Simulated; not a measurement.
# Lu2Ti2O7 (Fd-3m): phonons and vibrational spectra

How does Lu2Ti2O7 (Fd-3m) vibrate, and is this structure a minimum?

Calculated with an electronic-structure code; DFT PBEsol, scalar-relativistic, plane waves, PAW; PAW set soft_1.

**What experiment says.**

“Temperature dependent Raman and x-ray studies of spin-ice pyrochlore Dy2Ti2O7 and non-magnetic pyrochlore Lu2Ti2O7” (2008, arxiv:0812.0026) reports for Lu2Ti2O7, cubic pyrochlore, by Raman scattering, 514.5 nm (floating-zone crystal, (111) slice, 12 K): Raman mode (Eg (N7)) 336 cm⁻¹ [mode shows anomalous temperature dependence]; Raman mode (A1g (N9)) 520 cm⁻¹ [text prints F2g, A1g only by elimination; other studies assign A1g + F2g].

Report form: the programs' logs are mostly left out.

## (1) The starting structure

It takes space group Fd-3m (No. 227, cubic). The conventional cell has a = 10.043 Å, b = 10.043 Å, c = 10.043 Å, α = 90.00°, β = 90.00°, γ = 90.00°. Nearest to Lu lie 8 O at 2.17 to 2.44 Å. Ti has 6 O at 1.96 Å nearest. Nearest to O lie 4 Lu at 2.17 Å. O has 2 Ti at 1.96 Å and 2 Lu at 2.44 Å nearest. Farther neighbours and most contacts between anions are not listed.

## (2) Relaxation

Harmonic phonons are second derivatives at a point where the forces vanish, and they are wanted at zero stress, so atoms and cell are relaxed first.

File input.yaml:

```yaml
crystal:
  lattice:
    - [0.0, 5.021561, 5.021561]
    - [5.021561, 0.0, 5.021561]
    - [5.021561, 5.021561, 0.0]
  atoms:
    - { symbol: Lu, position: [0.625, 0.625, 0.125] }
    - { symbol: Lu, position: [0.625, 0.125, 0.625] }
    - { symbol: Lu, position: [0.125, 0.625, 0.625] }
    - { symbol: Lu, position: [0.625, 0.625, 0.625] }
    - { symbol: Ti, position: [0.125, 0.125, 0.625] }
    - { symbol: Ti, position: [0.125, 0.625, 0.125] }
    - { symbol: Ti, position: [0.625, 0.125, 0.125] }
    - { symbol: Ti, position: [0.125, 0.125, 0.125] }
    - { symbol: O, position: [0.75, 0.75, 0.75] }
    - { symbol: O, position: [0.5, 0.5, 0.5] }
    - { symbol: O, position: [0.041455, 0.458545, 0.041455] }
    - { symbol: O, position: [0.791455, 0.208545, 0.791455] }
    - { symbol: O, position: [0.041455, 0.041455, 0.458545] }
    - { symbol: O, position: [0.458545, 0.041455, 0.041455] }
    - { symbol: O, position: [0.041455, 0.458545, 0.458545] }
    - { symbol: O, position: [0.458545, 0.458545, 0.041455] }
    - { symbol: O, position: [0.458545, 0.041455, 0.458545] }
    - { symbol: O, position: [0.208545, 0.791455, 0.791455] }
    - { symbol: O, position: [0.791455, 0.208545, 0.208545] }
    - { symbol: O, position: [0.208545, 0.791455, 0.208545] }
    - { symbol: O, position: [0.791455, 0.791455, 0.208545] }
    - { symbol: O, position: [0.208545, 0.208545, 0.791455] }
kpoints:
  mp_grid: { grid: [4, 4, 4] }
hamiltonian:
  xc: pbesol
  pseudopotentials: { kind: paw, paw: { folder: soft_1 }, xc_functional: pbe }
scf:
  occupations: { method: gaussian, width: 0.02 }
output:
  forces: true
  stress: true
  eigenvalues: true
relax:
  adjacent_minimum: "off"
  f_tol: 0.005
  max_steps: 80
  cell: { stress_tol: 0.05 }
```

Launch:

```
$ dft run input.yaml --threads 16 --pin off --max-ram 61440MiB --backend cuda --events-out ev --progress --plain --runs-dir out --max-vram 78GiB
```

The job ended after 4 s (1 × NVIDIA GB200 with 16 threads of Arm Neoverse V2, shared host; peak memory 1.2 GiB).

Relaxation path:

```
step  energy less that of the first step (eV)  largest force component (eV/Å)  pressure (GPa)  volume (Å³)
   1                                   0.0000                          0.2237           -5.12       253.25
   2                                  -0.1156                          0.1337           -0.38       247.53
   3                                  -0.1234                          0.0126            0.02       247.38
   4                                  -0.1233                          0.0002            0.00       247.44
   5                                  -0.1097                          0.0001           -0.11       247.44
   6                                  -0.1101                          0.0002            0.00       247.31
   7                                  -0.1087                          0.0001            0.00       247.31
```

The log counts 2 steps on a newly chosen plane-wave basis, not all of them marked here; energy and pressure can jump at such steps.

The run keeps the 48 symmetry operations that it works with, so distortions that break them were not tested.

```
conventional cell, symmetrised  before  after  change
                         a (Å)  10.043  9.964  -0.8 %
                         b (Å)  10.043  9.964  -0.8 %
                         c (Å)  10.043  9.964  -0.8 %
              volume (Å³/atom)   11.51  11.24  -2.3 %
```

This step gave:

- pressure: 9.29e-5 GPa
- gap on the k-mesh: 2.579 eV
- volume per atom: 11.24 Å³
- direct gap on mesh: 2.620 eV

In this step the volume went from 11.51 to 11.24 Å³/atom.

## (3) Tight relaxation

Phonons need a cell at rest on their own settings, so the relaxation is repeated with tight tolerances on forces and stress, using the mesh and the filling of the phonon run that follows.

File input.yaml:

```yaml
crystal:
  lattice:
    - [0.0, 4.9819930367, 4.9819930367]
    - [4.9819930367, 0.0, 4.9819930367]
    - [4.9819930367, 4.9819930367, 0.0]
  atoms:
    - { symbol: Lu, position: [0.625, 0.625, 0.125] }
    - { symbol: Lu, position: [0.625, 0.125, 0.625] }
    - { symbol: Lu, position: [0.125, 0.625, 0.625] }
    - { symbol: Lu, position: [0.625, 0.625, 0.625] }
    - { symbol: Ti, position: [0.125, 0.125, 0.625] }
    - { symbol: Ti, position: [0.125, 0.625, 0.125] }
    - { symbol: Ti, position: [0.625, 0.125, 0.125] }
    - { symbol: Ti, position: [0.125, 0.125, 0.125] }
    - { symbol: O, position: [0.75, 0.75, 0.75] }
    - { symbol: O, position: [0.5, 0.5, 0.5] }
    - { symbol: O, position: [0.0423704618, 0.4576295382, 0.0423704618] }
    - { symbol: O, position: [0.7923704618, 0.2076295382, 0.7923704618] }
    - { symbol: O, position: [0.0423704618, 0.0423704618, 0.4576295382] }
    - { symbol: O, position: [0.4576295382, 0.0423704618, 0.0423704618] }
    - { symbol: O, position: [0.0423704618, 0.4576295382, 0.4576295382] }
    - { symbol: O, position: [0.4576295382, 0.4576295382, 0.0423704618] }
    - { symbol: O, position: [0.4576295382, 0.0423704618, 0.4576295382] }
    - { symbol: O, position: [0.2076295382, 0.7923704618, 0.7923704618] }
    - { symbol: O, position: [0.7923704618, 0.2076295382, 0.2076295382] }
    - { symbol: O, position: [0.2076295382, 0.7923704618, 0.2076295382] }
    - { symbol: O, position: [0.7923704618, 0.7923704618, 0.2076295382] }
    - { symbol: O, position: [0.2076295382, 0.2076295382, 0.7923704618] }
kpoints:
  mp_grid: { grid: [4, 4, 4] }
hamiltonian:
  xc: pbesol
  pseudopotentials: { kind: paw, paw: { folder: soft_1 }, xc_functional: pbe }
scf:
  occupations: { method: fixed }
output:
  forces: true
  stress: true
  eigenvalues: true
relax:
  adjacent_minimum: "off"
  f_tol: 0.001
  max_steps: 60
  cell: { stress_tol: 0.01 }
```

Run time: 1.7 s. Hardware: 1 × NVIDIA GB200 with 16 threads; peak memory 1.1 GiB; 5.9 s of CPU time.

Little changed from the start: no atom moved by 0.005 Å and no cell edge by 0.1 %.

This step gave:

```yaml
pressure: 7.81e-5 GPa
```

The largest force component left is 0.14 meV/Å and the pressure is 0.000 GPa, within the tolerances set. The cell now holds 11.24 Å³/atom.

## (4) Linear response at the zone centre

The zone centre comes first: it holds the modes that light can see, as far as symmetry allows. The response to a homogeneous field gives the Born charges and the dielectric tensor, and its change with displacement the Raman tensors.

Edit input.yaml of step 3 so:

```diff
@@ -36,9 +36,7 @@
 output:
-  forces: true
-  stress: true
   eigenvalues: true
-relax:
-  adjacent_minimum: "off"
-  f_tol: 0.001
-  max_steps: 60
-  cell: { stress_tol: 0.01 }
+phonons:
+  method: dfpt
+  dielectric: true
+  rigid_motions: translations
+  raman: true
```

Wall time 59 s (1 × NVIDIA GB200 with 16 threads); peak memory 5.9 GiB.

This step gave:

```
sum-rule residual before enforcement                    : 6.61e-5 eV/Å²
miss of the charge sum rule                             : 0.005177 e
estimated error of the dielectric tensor                : 0.02752
estimated error of the Born charges                     : 0.1372 e
point group                                             : m-3m
highest optical mode at the zone centre (no LO-TO term) : 787.2 cm⁻¹
lowest optical zone-centre mode                         : -29.25 cm⁻¹
mean high-frequency dielectric constant                 : 6.100
largest Born charge (third of the trace)                : 6.680 e
top of the zone-centre spectrum with the field          : 787.2 cm⁻¹
```

Without the LO-TO term. Patterns of degenerate modes are one choice out of their space. Modes at Γ, with each element's share of the kinetic energy (negative means imaginary); the lowest 24 and highest 6 of 66:

```csv
mode,frequency (cm⁻¹),symmetry,Lu %,Ti %,O %
1,-29.2,T1u,10,83,7
2,-29.2,T1u,10,83,7
3,-29.2,T1u,10,83,7
4,-26.1,T2u,89,11,0
5,-26.1,T2u,89,11,0
6,-26.1,T2u,89,11,0
7,0.0,acoustic,63,17,20
8,0.0,acoustic,63,17,20
9,0.0,acoustic,63,17,20
10,42.8,T2u,11,88,1
11,42.8,T2u,11,88,1
12,42.8,T2u,11,88,1
13,45.3,Eu,95,2,3
14,45.3,Eu,95,2,3
15,71.7,T1u,66,3,31
16,71.7,T1u,66,3,31
17,71.7,T1u,66,3,31
18,137.1,T1u,33,3,64
19,137.1,T1u,33,3,64
20,137.1,T1u,33,3,64
21,159.5,Eu,1,22,77
22,159.5,Eu,1,22,77
23,201.1,T1u,21,3,76
24,201.1,T1u,21,3,76
61,598.2,T2u,0,1,99
62,598.2,T2u,0,1,99
63,598.2,T2u,0,1,99
64,787.2,T2g,0,0,100
65,787.2,T2g,0,0,100
66,787.2,T2g,0,0,100
```

Displacements in mode 1 (-29.2 cm⁻¹), the largest set to 1:
```
Lu1 -0.16 -0.18  0.16
Lu2  0.01 -0.12  0.10
Lu3 -0.05 -0.06  0.05
Lu4 -0.09 -0.12 -0.01
Ti5  0.83  1.00 -0.84
Ti6 -0.01  0.69 -0.53
Ti7  0.31  0.37 -0.32
Ti8  0.51  0.68 -0.01
O9  -0.14 -0.23  0.14
O10 -0.14 -0.23  0.14
O11 -0.14 -0.26  0.14
O12 -0.08 -0.26  0.09
O13 -0.06 -0.15  0.16
O14 -0.15 -0.21  0.16
O15 -0.15 -0.15  0.07
O16 -0.16 -0.21  0.16
```

Displacements in mode 66 (787.2 cm⁻¹), the largest set to 1:
```
Lu1  0.00  0.00  0.00
Lu2  0.00  0.00  0.00
Lu3  0.00  0.00  0.00
Lu4  0.00  0.00  0.00
Ti5  0.00  0.00  0.00
Ti6  0.00  0.00  0.00
Ti7  0.00  0.00  0.00
Ti8  0.00  0.00  0.00
O9  -0.04 -0.02  0.01
O10  0.04  0.02 -0.01
O11  0.50 -0.03  0.36
O12 -0.98  0.03  0.92
O13  1.00  0.94  0.03
O14 -0.07  0.06 -0.02
O15 -0.07  0.54 -0.54
O16  0.48 -0.34  0.03
```

Optical modes at the zone centre, without and with the macroscopic field of the longitudinal modes; each column is sorted by frequency, so a row need not hold one and the same mode. Modes with and without the field, by row, the first 40 of 63 rows:

```
rank among optical modes  no field (cm⁻¹)  q along (1, 0, 0) (cm⁻¹)
                       1            -29.2                     -29.2
                       2            -29.2                     -29.2
                       3            -29.2                     -26.1
                       4            -26.1                     -26.1
                       5            -26.1                     -26.1
                       6            -26.1                      42.8
                       7             42.8                      42.8
                       8             42.8                      42.8
                       9             42.8                      45.3
                      10             45.3                      45.3
                      11             45.3                      54.1
                      12             71.7                      71.7
                      13             71.7                      71.7
                      14             71.7                     119.2
                      15            137.1                     137.1
                      16            137.1                     137.1
                      17            137.1                     159.5
                      18            159.5                     159.5
                      19            159.5                     189.6
                      20            201.1                     201.1
                      21            201.1                     201.1
                      22            201.1                     221.1
                      23            221.1                       252
                      24              252                       252
                      25              252                       252
                      26              252                     289.4
                      27            289.4                     289.4
                      28            289.4                     289.4
                      29            289.4                     299.1
                      30            299.4                     299.4
                      31            299.4                     299.4
                      32            299.4                     299.4
                      33            323.8                     323.8
                      34            323.8                     323.8
                      35            351.1                     351.1
                      36            371.4                     371.4
                      37            371.4                     371.4
                      38            371.4                       386
                      39              386                     427.4
                      40            427.5                     427.5
```

Born charge (rows field, columns displacement) (e), principal values of the symmetric part by kind of site:

```csv
atom,atoms with these values,low,middle,high,mean
Lu1,4,3.88,3.99,3.99,3.95
Ti5,4,6.31,6.86,6.86,6.68
O9,2,-2.65,-2.65,-2.65,-2.65
O11,12,-4.88,-2.52,-1.91,-3.10
```

In full for Lu1:

```
 3.95 -0.04  0.04
-0.04  3.95  0.04
 0.04  0.04  3.95
```

High-frequency dielectric tensor:

```
6.10 0.00 0.00
0.00 6.10 0.00
0.00 0.00 6.10
```

Transverse modes; imaginary modes are left out. Infrared lines, with heights relative to the strongest:

```csv
position (cm⁻¹),label,relative intensity
43,T2u,0.0
45,Eu,0.0
72,T1u,50
137,T1u,45
160,Eu,0.0
201,T1u,24
221,A2u,0.0
252,T1g,0.0
289,T2u,0.0
299,T2g,0.0
324,Eg,0.0
351,A2u,0.0
371,T1u,100
386,A2u,0.0
428,T1u,0.1
440,T2g,0.0
473,Eu,0.0
498,A1g,0.0
531,T1u,8.3
556,T1g,0.0
564,T2g,0.0
598,T2u,0.0
787,T2g,0.0
```

Activity x (w_L - w)^4 (n + 1)/w, 532 nm, 300 K; imaginary modes are left out; modes without the macroscopic field alone. Raman lines, with heights relative to the strongest:

```csv
position (cm⁻¹),label,relative intensity
43,T2u,0.0
45,Eu,0.0
72,T1u,0.0
137,T1u,0.0
160,Eu,0.0
201,T1u,0.0
221,A2u,0.0
252,T1g,0.0
289,T2u,0.0
299,T2g,100
324,Eg,19
351,A2u,0.0
371,T1u,0.0
386,A2u,0.0
428,T1u,0.0
440,T2g,1.9
473,Eu,0.0
498,A1g,58
531,T1u,0.0
556,T1g,0.0
564,T2g,0.0
598,T2u,0.0
787,T2g,0.1
```

Before it was imposed, the acoustic sum rule was missed by 6.6e-5 eV/Å² and the charge sum rule by 0.0052 e. Small misses are needed for a sound result but don't prove that mesh and cutoff are converged. The lowest optical mode is imaginary, 29.2i cm⁻¹, so the energy falls along it.

[end of part 1 of 2]

[Logs are printed without paths, hosts, clocks, repeated set-up lines and the standing remarks that a program may print on its own settings, such as how far it seeks lower states.]

[Hosts, paths, dates, database ids (printed as entryN), source tags and the programs' standing remarks are cut or masked in the printed files.]
